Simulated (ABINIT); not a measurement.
# LiBr (Fm-3m): G0W0 with ABINIT, start to end, part 2 of 3

Aim: the G0W0 gap of LiBr (Fm-3m) on PBE, step by step.

ABINIT 10.8.3; PBE and many-body steps on it, plane waves. Known limits of the many-body steps: not at the basis limit; no spin-orbit coupling; coarse k mesh.

So far. Step 2 (Ground state): The gap is direct, at Γ.

## Step 3: Bands along the symmetry lines

Level of this step: DFT, PBE, plane waves, norm-conserving pseudopotentials (ABINIT).

Levels along a band path, at the cheap level, show where the edges lie and whether the meshes to come will hold them.

Input file run.abi:

```
acell 3*1.0 Angstrom
rprim 
  0.000000000000 2.750650000000 2.750650000000
  2.750650000000 0.000000000000 2.750650000000
  2.750650000000 2.750650000000 0.000000000000
ntypat 2
znucl 3 35
natom 2
typat 1 2
xred 
  0.000000000000 0.000000000000 0.000000000000
  0.500000000000 0.500000000000 0.500000000000
pp_dirpath "pseudos"
pseudos "Li.upf, Br.upf"
ecut 33
iscf -2
irdden 1
kptopt 0
nkpt 50
kpt 
  0.00000000 0.00000000 0.00000000
  0.06250000 0.00000000 0.06250000
  0.12500000 0.00000000 0.12500000
  0.18750000 0.00000000 0.18750000
  0.25000000 0.00000000 0.25000000
  0.31250000 0.00000000 0.31250000
  0.37500000 0.00000000 0.37500000
  0.43750000 0.00000000 0.43750000
  0.50000000 0.00000000 0.50000000
  0.51562500 0.03125000 0.51562500
  0.53125000 0.06250000 0.53125000
  0.54687500 0.09375000 0.54687500
  0.56250000 0.12500000 0.56250000
  0.57812500 0.15625000 0.57812500
  0.59375000 0.18750000 0.59375000
  0.60937500 0.21875000 0.60937500
  0.62500000 0.25000000 0.62500000
  0.37500000 0.37500000 0.75000000
  0.32812500 0.32812500 0.65625000
  0.28125000 0.28125000 0.56250000
  0.23437500 0.23437500 0.46875000
  0.18750000 0.18750000 0.37500000
  0.14062500 0.14062500 0.28125000
  0.09375000 0.09375000 0.18750000
  0.04687500 0.04687500 0.09375000
  0.00000000 0.00000000 0.00000000
  0.06250000 0.06250000 0.06250000
  0.12500000 0.12500000 0.12500000
  0.18750000 0.18750000 0.18750000
  0.25000000 0.25000000 0.25000000
  0.31250000 0.31250000 0.31250000
  0.37500000 0.37500000 0.37500000
  0.43750000 0.43750000 0.43750000
  0.50000000 0.50000000 0.50000000
  0.50000000 0.46875000 0.53125000
  0.50000000 0.43750000 0.56250000
  0.50000000 0.40625000 0.59375000
  0.50000000 0.37500000 0.62500000
  0.50000000 0.34375000 0.65625000
  0.50000000 0.31250000 0.68750000
  0.50000000 0.28125000 0.71875000
  0.50000000 0.25000000 0.75000000
  0.50000000 0.21875000 0.71875000
  0.50000000 0.18750000 0.68750000
  0.50000000 0.15625000 0.65625000
  0.50000000 0.12500000 0.62500000
  0.50000000 0.09375000 0.59375000
  0.50000000 0.06250000 0.56250000
  0.50000000 0.03125000 0.53125000
  0.50000000 0.00000000 0.50000000
istwfk *1
nband 12
nbdbuf 2
tolwfr 1e-08
nstep 40
prtwf 0
prtvol 0
indata_prefix "in"
outdata_prefix "out"
tmpdata_prefix "tmp"
```

Command:

```
OMP_NUM_THREADS=1 mpirun -n 4 abinit run.abi > log
```

Numbers of over 12 decimals in the logs are rounded to 6 here.

The log of the run:

```text
.Version 10.8.3 of ABINIT. v10.8.2 released Aug 2026.

 Symmetries : space group Fm -3 m (#225); Bravais cF (face-center cubic)
[... echo of the input left out ...]
== DATASET  1 ==================================================================
-   mpi_nproc: 4, omp_nthreads: 1 (-1 if OMP is not activated)

--- !DatasetInfo
iteration_state: {dtset: 1, }
dimensions: {natom: 2, nkpt: 50, mband: 12, nsppol: 1, nspinor: 1, nspden: 1, mpw: 2637, }
cutoff_energies: {ecut:  33.0, pawecutdg:  -1.0, }
electrons: {nelect:   1.00000000E+01, charge:   0.00000000E+00, occopt:   1.00000000E+00, tsmear:   1.00000000E-02, }

 Real(R)+Recip(G) space primitive vectors, cartesian coordinates (Bohr,Bohr^-1):
 R(1)=  0.0000000  5.1979752  5.1979752  G(1)= -0.0961913  0.0961913  0.0961913
 R(2)=  5.1979752  0.0000000  5.1979752  G(2)=  0.0961913 -0.0961913  0.0961913
 R(3)=  5.1979752  5.1979752  0.0000000  G(3)=  0.0961913  0.0961913 -0.0961913
 Unit cell volume ucvol=  2.8088762E+02 bohr^3
 Angles (23,13,12)=  6.00000000E+01  6.00000000E+01  6.00000000E+01 degrees

 getcut: wavevector=  0.0000  0.0000  0.0000  ngfft=  40  40  40
         ecut(hartree)=     33.000   => boxcut(ratio)=   2.10421

--- Pseudopotential description ------------------------------------------------
- Li Generated using ONCVPSP code by D. R. Hamann
-  3.00000   3.00000  171031                  znucl, zion, pspdat
12 -101130 1 -1 1944                          pspcod,pspxc,lmax,lloc,mmax
     nproj     2     2     0
  pspatm : epsatm=    2.74360059
         --- l  ekb(1:nproj) -->
             0   -4.951544   -1.544797
             1   -2.250661   -0.474685
 pspatm: atomic psp has been read  and splines computed

- Br Generated using ONCVPSP code by D. R. Hamann
- 35.00000   7.00000  171031                  znucl, zion, pspdat
12 -101130 2 -1 1098                          pspcod,pspxc,lmax,lloc,mmax
     nproj     2     2     2
  pspatm : epsatm=   11.64859065
         --- l  ekb(1:nproj) -->
             0    8.455549    0.878460
[...]
pspatm: atomic psp has been read  and splines computed

--------------------------------------------------------------------------------

================================================================================
 prteigrs : about to open file out_EIG
 Non-SCF case, kpt    1 (  0.00000  0.00000  0.00000), residuals and eigenvalues=
  2.47E-09  5.81E-09  1.33E-09  1.89E-09  5.30E-09  8.12E-09  2.68E-09  4.27E-09
  7.24E-09  7.81E-09  5.92E-08  1.03E-07
 -1.6073E+00 -4.7083E-01  2.2829E-02  2.2829E-02  2.2829E-02  2.0430E-01
  4.0939E-01  4.0939E-01  4.0939E-01  4.7298E-01  4.7298E-01  4.7298E-01
 Non-SCF case, kpt    2 (  0.06250  0.00000  0.06250), residuals and eigenvalues=
  7.03E-09  1.48E-09  3.19E-09  1.94E-09  3.64E-09  4.61E-09  6.64E-09  8.99E-10
  3.12E-09  3.66E-09  1.95E-09  3.57E-06
 -1.6072E+00 -4.7003E-01  1.7366E-02  2.0952E-02  2.0952E-02  2.1225E-01
[...]
Non-SCF case, kpt    3 (  0.12500  0.00000  0.12500), residuals and eigenvalues=
  4.49E-09  8.29E-09  9.25E-10  1.15E-09  1.68E-09  7.44E-09  2.08E-09  5.65E-09
  7.92E-09  9.27E-09  8.72E-09  9.05E-05
[...]
Non-SCF case, kpt   49 (  0.50000  0.03125  0.53125), residuals and eigenvalues=
[...]
Non-SCF case, kpt   50 (  0.50000  0.00000  0.50000), residuals and eigenvalues=
[...]
-1.6072E+00 -4.4658E-01 -8.2814E-02 -1.8860E-02 -1.8860E-02  2.5238E-01
  2.8458E-01  4.4981E-01  4.7990E-01  4.7990E-01  6.0339E-01  6.6821E-01

--- !ResultsGS
iteration_state: {dtset: 1, }
comment   : Summary of ground state results
lattice_vectors:
- [  0.0000000,   5.1979752,   5.1979752, ]
- [  5.1979752,   0.0000000,   5.1979752, ]
- [  5.1979752,   5.1979752,   0.0000000, ]
lattice_lengths: [   7.35105,    7.35105,    7.35105, ]
lattice_angles: [ 60.000,  60.000,  60.000, ] # degrees, (23, 13, 12)
lattice_volume:   2.8088762E+02
convergence: {deltae:  0.000E+00, res2:  0.000E+00, residm:  9.943E-09, diffor:  0.000E+00, }
etotal    :  -2.30510544E+01
entropy   :   0.00000000E+00
fermie    :   2.28292420E-02
cartesian_stress_tensor: null
pressure_GPa: null
xred      :
- [  0.0000E+00,   0.0000E+00,   0.0000E+00, Li]
- [  5.0000E-01,   5.0000E-01,   5.0000E-01, Br]
cartesian_forces: null
force_length_stats: {min: null, max: null, mean: null, }

 Integrated electronic density in atomic spheres:
 ------------------------------------------------
 Atom  Sphere_radius  Integrated_density
[...]
================================================================================

 ----iterations are completed or convergence reached----

 Mean square residual over all n,k,spin=   43.051E-10; max=  99.430E-10
 reduced coordinates (array xred) for    2 atoms
       0.000000000000      0.000000000000      0.000000000000
       0.500000000000      0.500000000000      0.500000000000

 cartesian coordinates (angstrom) at end:
[...]
length scales=  1.889726125908  1.889726125908  1.889726125908 bohr
              =  1.000000000000  1.000000000000  1.000000000000 angstroms
 prteigrs : about to open file out_EIG
 Eigenvalues (hartree) for nkpt=  50  k points:
 kpt#   1, nband= 12, wtk=  1.00000, kpt=  0.0000  0.0000  0.0000 (reduced coord)
[...]
kpt#   2, nband= 12, wtk=  1.00000, kpt=  0.0625  0.0000  0.0625 (reduced coord)
[...]
kpt#   3, nband= 12, wtk=  1.00000, kpt=  0.1250  0.0000  0.1250 (reduced coord)
[...]
kpt#  49, nband= 12, wtk=  1.00000, kpt=  0.5000  0.0313  0.5313 (reduced coord)
  -1.60719   -0.44659   -0.08235   -0.01972   -0.01886    0.25358    0.28634    0.44828
   0.47317    0.48074    0.60956    0.66665
 kpt#  50, nband= 12, wtk=  1.00000, kpt=  0.5000  0.0000  0.5000 (reduced coord)
  -1.60719   -0.44658   -0.08281   -0.01886   -0.01886    0.25238    0.28458    0.44981
   0.47990    0.47990    0.60339    0.66821

== END DATASET(S) ==============================================================
================================================================================

 -outvars: echo values of variables after computation  --------
            nband          12
             nkpt          50
          spgroup         225
 [... the other variables as echoed above ...]

 Calculation completed.
```

It took 10 s on 4 MPI ranks of Intel Xeon Platinum 8259CL at 2.50GHz (Skylake/Cascade Lake), shared host; peak memory 0.3 GiB.

This step gave:

| Property | Result |
| --- | --- |
| gap | 4.933 eV |
| k of the valence top | 0.0938, 0.0938, 0.1875 |
| k of the conduction bottom | 0, 0, 0 |
| least direct gap | 4.938 eV |

The gap is 4.933 eV, −0.005 eV from the run before at this level.

The electronic bands at the labelled points (eV, zero at the top of the highest filled band; v1 is the highest filled band, c1 the lowest empty one):

```csv
point,v4,v3,v2,v1,c1,c2,c3,c4
Γ,-13.44,0.00,0.00,0.00,4.93,10.51,10.51,10.51
halfway,-13.13,-1.59,-0.62,-0.62,7.16,8.25,8.36,11.05
X,-12.78,-2.88,-1.14,-1.14,6.24,7.12,11.61,12.43
halfway,-12.78,-2.78,-1.38,-1.07,6.42,7.54,11.30,11.59
U,-12.80,-2.49,-1.85,-0.86,6.64,8.73,10.30,10.57
jump to K,-12.80,-2.49,-1.85,-0.86,6.64,8.73,10.30,10.57
halfway,-13.12,-1.81,-0.90,-0.09,6.72,8.86,8.96,9.34
Γ,-13.44,0.00,0.00,0.00,4.93,10.51,10.51,10.51
halfway,-13.21,-1.68,-0.14,-0.14,5.97,9.20,9.20,9.74
L,-12.97,-2.88,-0.27,-0.27,5.62,8.11,8.11,11.75
halfway,-12.88,-2.60,-1.34,-0.61,7.06,7.88,9.22,10.67
W,-12.78,-2.14,-2.14,-1.14,8.01,8.57,9.45,9.45
halfway,-12.78,-2.68,-1.47,-1.14,6.76,7.83,10.60,10.98
X,-12.78,-2.88,-1.14,-1.14,6.24,7.12,11.61,12.43
```

The electronic bands as a text plot (rows in eV, shown from -8.0 to 10.6 only):

```
   10.2 |++++     +       ++       ++++++++  ++        ++  ++
    9.4 |  ++   ++         ++++++++++    ++++         +++++ +
    8.6 |    +++         ++ +++++            +++    ++   ++++
    7.9 |     ++++     ++                       ++++++++++++ ++
    7.1 |     +++++++++    ++++++                     +     ++ ++
    6.3 |    +    +++++++++      ++         +       ++        +++
    5.5 |  ++                      +++   +++ +++++++
    4.8 |++                           +++
    4.0 |
    3.2 |
    2.4 |
    1.7 |
    0.9 |
    0.1 |****                 *******************
   -0.7 |  ********     ******  *****    **      ********
   -1.4 |    ***   *******  **** **        **         ** ********
   -2.2 |       ***      ********            ***       ******
   -3.0 |          ******                       *******      ****
   -3.7 |
   -4.5 |
   -5.3 |
   -6.1 |
   -6.8 |
   -7.6 |
         Γ           X  U|K            Γ         L        W     X
```

## Step 4: Empty states on the mesh, 4×4×4 mesh, 149 bands

The sums over transitions need many empty states on a uniform mesh; this step solves for them.

Input file run.abi:

```
acell 3*1.0 Angstrom
rprim 
  0.000000000000 2.750650000000 2.750650000000
  2.750650000000 0.000000000000 2.750650000000
  2.750650000000 2.750650000000 0.000000000000
ntypat 2
znucl 3 35
natom 2
typat 1 2
xred 
  0.000000000000 0.000000000000 0.000000000000
  0.500000000000 0.500000000000 0.500000000000
pp_dirpath "pseudos"
pseudos "Li.upf, Br.upf"
ecut 33
ngkpt 4 4 4
nshiftk 1
shiftk 0 0 0
kptopt 1
chksymbreak 0
irdden 1
istwfk *1
nband 149
prtvol 0
optdriver 6
gwr_task "HDIAGO"
paral_kgb 0
occopt 1
indata_prefix "in"
outdata_prefix "out"
tmpdata_prefix "tmp"
```

The log of the run:

```text
[banner, memory and clock lines left out]
.Version 10.8.3 of ABINIT. v10.8.2 released Aug 2026.

 Symmetries : space group Fm -3 m (#225); Bravais cF (face-center cubic)
[... echo of the input left out ...]
== DATASET  1 ==================================================================
-   mpi_nproc: 4, omp_nthreads: 1 (-1 if OMP is not activated)

--- !DatasetInfo
iteration_state: {dtset: 1, }
dimensions: {natom: 2, nkpt: 8, mband: 149, nsppol: 1, nspinor: 1, nspden: 1, mpw: 2637, }
cutoff_energies: {ecut:  33.0, pawecutdg:  -1.0, }
electrons: {nelect:   1.00000000E+01, charge:   0.00000000E+00, occopt:   1.00000000E+00, tsmear:   1.00000000E-02, }

.Using double precision arithmetic; gwpc =  8

- Reading GS density from: in_DEN

--- Pseudopotential description ------------------------------------------------
- Li Generated using ONCVPSP code by D. R. Hamann
-  3.00000   3.00000  171031                  znucl, zion, pspdat
12 -101130 1 -1 1944                          pspcod,pspxc,lmax,lloc,mmax
     nproj     2     2     0
  pspatm : epsatm=    2.74360059
         --- l  ekb(1:nproj) -->
             0   -4.951544   -1.544797
             1   -2.250661   -0.474685
 pspatm: atomic psp has been read  and splines computed

- Br Generated using ONCVPSP code by D. R. Hamann
- 35.00000   7.00000  171031                  znucl, zion, pspdat
12 -101130 2 -1 1098                          pspcod,pspxc,lmax,lloc,mmax
     nproj     2     2     2
  pspatm : epsatm=   11.64859065
         --- l  ekb(1:nproj) -->
             0    8.455549    0.878460
             1    5.292495    0.880691
             2    2.589748    0.385882
 pspatm: atomic psp has been read  and splines computed

   1.43921912E+02                                ecore*ucvol(ha*bohr**3)

 Total charge density [el/Bohr^3]
)     Maximum=    2.7810E+00  at reduced coord.    0.0000    0.0000    0.0000
)     Minimum=    7.1989E-04  at reduced coord.    0.5000    0.5000    0.5000
   Integrated=    1.0000E+01

 === KS gaps after direct diagonalization ===
 Direct band gap semiconductor
 Fundamental gap:     4.938 (eV)
   VBM:     0.621 (eV) at k: [ 0.0000E+00,  0.0000E+00,  0.0000E+00]
   CBM:     5.559 (eV) at k: [ 0.0000E+00,  0.0000E+00,  0.0000E+00]
 Direct gap:         4.938 (eV) at k: [ 0.0000E+00,  0.0000E+00,  0.0000E+00]

== END DATASET(S) ==============================================================

 -outvars: echo values of variables after computation  --------
           etotal      0.0000000000E+00
            nband         149
             nkpt           8
          spgroup         225
 [... the other variables as echoed above ...]

 Calculation completed.
```

Elapsed: 33 s, on 4 MPI ranks; peak memory 1.7 GiB; 2.2 min of CPU time.

Numbers from this step:

| Quantity | Value |
| --- | --- |
| gap | 4.938 eV |
| k of the valence top | 0, 0, 0 |
| k of the conduction bottom | 0, 0, 0 |
| least direct gap | 4.938 eV |
| k points computed | 8 |
| lowest point of the top converged band, above the valence top | 119.2589 eV |

On this mesh the gap is 4.938 eV.

## Step 5: Screening, 4×4×4 mesh, 141 bands, screening to 190.5 eV

The RPA dielectric matrix is built and inverted for each q.

This step: RPA screening on PBE, plane waves, norm-conserving pseudopotentials.

run.abi: that of step 4 with these lines changed.

```diff
@@ -20,10 +20,11 @@
 chksymbreak 0
-irdden 1
 istwfk *1
-nband 149
-prtvol 0
-optdriver 6
-gwr_task "HDIAGO"
-paral_kgb 0
 occopt 1
+irdwfk 1
+optdriver 3
+nband 141
+ecuteps 7
+inclvkb 2
+awtr 1
+symchi 1
 indata_prefix "in"
```

The log of the run:

```text
.Version 10.8.3 of ABINIT. v10.8.2 released Aug 2026.

 Symmetries : space group Fm -3 m (#225); Bravais cF (face-center cubic)
[... echo of the input left out ...]
== DATASET  1 ==================================================================
-   mpi_nproc: 4, omp_nthreads: 1 (-1 if OMP is not activated)

--- !DatasetInfo
iteration_state: {dtset: 1, }
dimensions: {natom: 2, nkpt: 8, mband: 141, nsppol: 1, nspinor: 1, nspden: 1, mpw: 2637, }
cutoff_energies: {ecut:  33.0, pawecutdg:  -1.0, }
electrons: {nelect:   1.00000000E+01, charge:   0.00000000E+00, occopt:   1.00000000E+00, tsmear:   1.00000000E-02, }

 SCREENING: Calculation of the susceptibility and dielectric matrices

 Based on a program developped by R.W. Godby, V. Olevano, G. Onida, and L. Reining.
 Incorporated in ABINIT by V. Olevano, G.-M. Rignanese, and M. Torrent.
.Using double precision arithmetic ; gwpc =  8

[... cell and pseudopotentials left out ...]
--------------------------------------------------------------------------------

 ==== K-mesh for the wavefunctions ====
 Number of points in the irreducible wedge :     8
[... list of points left out ...]
 Together with 48 symmetry operations and time-reversal symmetry
 yields    64 points in the full Brillouin Zone.

 ==== Q-mesh for the screening function ====
 Number of points in the irreducible wedge :     8
[... list of points left out ...]
 Together with 48 symmetry operations and time-reversal symmetry
 yields    64 points in the full Brillouin Zone.

 setmesh: FFT mesh size selected  =    27x   27x   27
          total number of points  =        19683

 vcoul_init : cutoff-mode = AUXILIARY_FUNCTION
 q-points for optical limit:   1
     1)      0.000010    0.000020    0.000030

- screening: taking advantage of time-reversal symmetry
- Maximum band index for partially occupied states nbvw = 5
- Remaining bands to be divided among processors   nbcw = 136
- Number of bands treated by each node ~34

 Number of electrons calculated from density =   10.0000; Expected =   10.0000
 average of density, n =  0.035601
 r_s =    1.8857
 omega_plasma =   18.2008 [eV]

 calculating chi0 at frequencies [eV] :
  1    0.000000E+00    0.000000E+00
  2    0.000000E+00    1.820075E+01

--------------------------------------------------------------------------------
  q-point number  1        q = ( 0.000000, 0.000000, 0.000000) [r.l.u.]
--------------------------------------------------------------------------------
[... chi0 elements left out ...]
 For q-point:  0.000010 0.000020 0.000030
  dielectric constant =   3.3401
  dielectric constant without local fields =   3.9516

  Average fulfillment of the sum rule on Im[epsilon] for q-point    1 :     90.95  [%]
[... wings left out ...]
  q-point number  2        q = ( 0.250000, 0.000000, 0.000000) [r.l.u.]
--------------------------------------------------------------------------------
[... chi0 elements left out ...]
  Average fulfillment of the sum rule on Im[epsilon] for q-point    2 :     96.61  [%]

 [... 6 further q-points ...]
```

It took 24 s on 4 MPI ranks; peak memory 0.79 GiB.

Numbers from this step:

```yaml
eps_infinity_with_local_fields_on_this_mesh_along_the_program_s_q_direction: 3.340
the_same_without_local_fields: 3.952
plasma_frequency: 18.20 eV
plane_waves_in_the_screening_matrix: 259
```

Local fields lower ε∞ by 15 %. On a Γ-centred mesh this coarse the value itself is usually too large, while a short band sum pulls it down.

(Part 2 of 3 ends here.)

[Paths, hosts, dates, memory and timing lines, banners, echoed tables and standing remarks are left out of the program output.]

[Logs are printed without paths, hosts, clocks, repeated set-up lines and the standing remarks that a program may print on its own settings, such as how far it seeks lower states.]

[Runs of the session that timed out or met a known fault of the program may be left out.]

[Hosts, paths, dates, database ids (printed as entryN), source tags and the programs' standing remarks are cut or masked in the printed files.]

[G0W0 gaps are taken among the corrected bands and points alone; a level outside them can change the order at an edge.]

[Where the unnamed code stands beside ABINIT at settings called matched, ABINIT's density can come from a denser mesh and the files from another edition; pairs whose starting gaps differed by over 0.03 eV were left out, so agreement reads better than it is.]
